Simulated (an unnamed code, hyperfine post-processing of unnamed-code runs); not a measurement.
# A contact shift by hand: 7Li in LiGdO2

A spin-polarised calculation (DFT, PBEsol+U, plane-wave PAW, default files (PAW set soft_2), collinear spin, scalar-relativistic; the unnamed code) with all Gd moments parallel (S = 3.5 each) puts a spin density ρ↑ − ρ↓ of -0.001705 e/Å³, counted along the moments, at one Li nucleus (9 Gd through links of 82 to 174° (12)). Take g = 2, spin-only moments and Θ = 0 K (a pure Curie law); γ/2π of 7Li is 16.5483 MHz/T.

**Task.** Find the contact field, the hyperfine constant and the contact shift at 320 K and 270 K, supposing that the crystal is a paramagnet with these local moments at both.

1. A spin density ρ_s carries a moment density μB ρ_s, and the contact field is B_c = (2μ₀/3) μB ρ_s. For 1 e/Å³ that is 7.769 T, so B_c = -0.01325 T.

2. With H = A S·I summed over the ions, A = γB_c/(2πS) = 16.5483 × −0.01325 / 3.5 = -0.0626 MHz.

3. In a field B0 the paramagnet reaches only a fraction of saturation, M/M_sat = g μB (S + 1) B0 / [3 k_B (T − Θ)]. At 320 K this is 6.2973e-03 per tesla, or 4.44 % at 7.05 T.

4. The shift is that fraction of B_c over B0, so B0 drops out: δ = -0.01325 × 6.2973e-03 × 10⁶ = -83 ppm at 320 K.

5. At 270 K it scales by (320 − Θ)/(270 − Θ) = 1.185, to -99 ppm.

6. The sign says that the spin at the nucleus is opposite to the Gd moments, as where spin polarisation outweighs delocalisation. Over this level and the 2 others of the session's ladder with the same moment and an open gap (any hybrids aside), the field runs from -0.0235 to -0.0132 T. Orbital and pseudocontact parts are not included.

Measured cost: 38 s on 4 threads of Arm Neoverse V1, shared host (unnamed code, SCF and fields at the nuclei, PBEsol+U, spin-polarised, LiGdO2, 16 atoms, k-mesh 2×7×4, cutoff 420 eV).

[Hosts, paths, dates, database ids (printed as entryN), source tags and the programs' standing remarks are cut or masked in the printed files.]
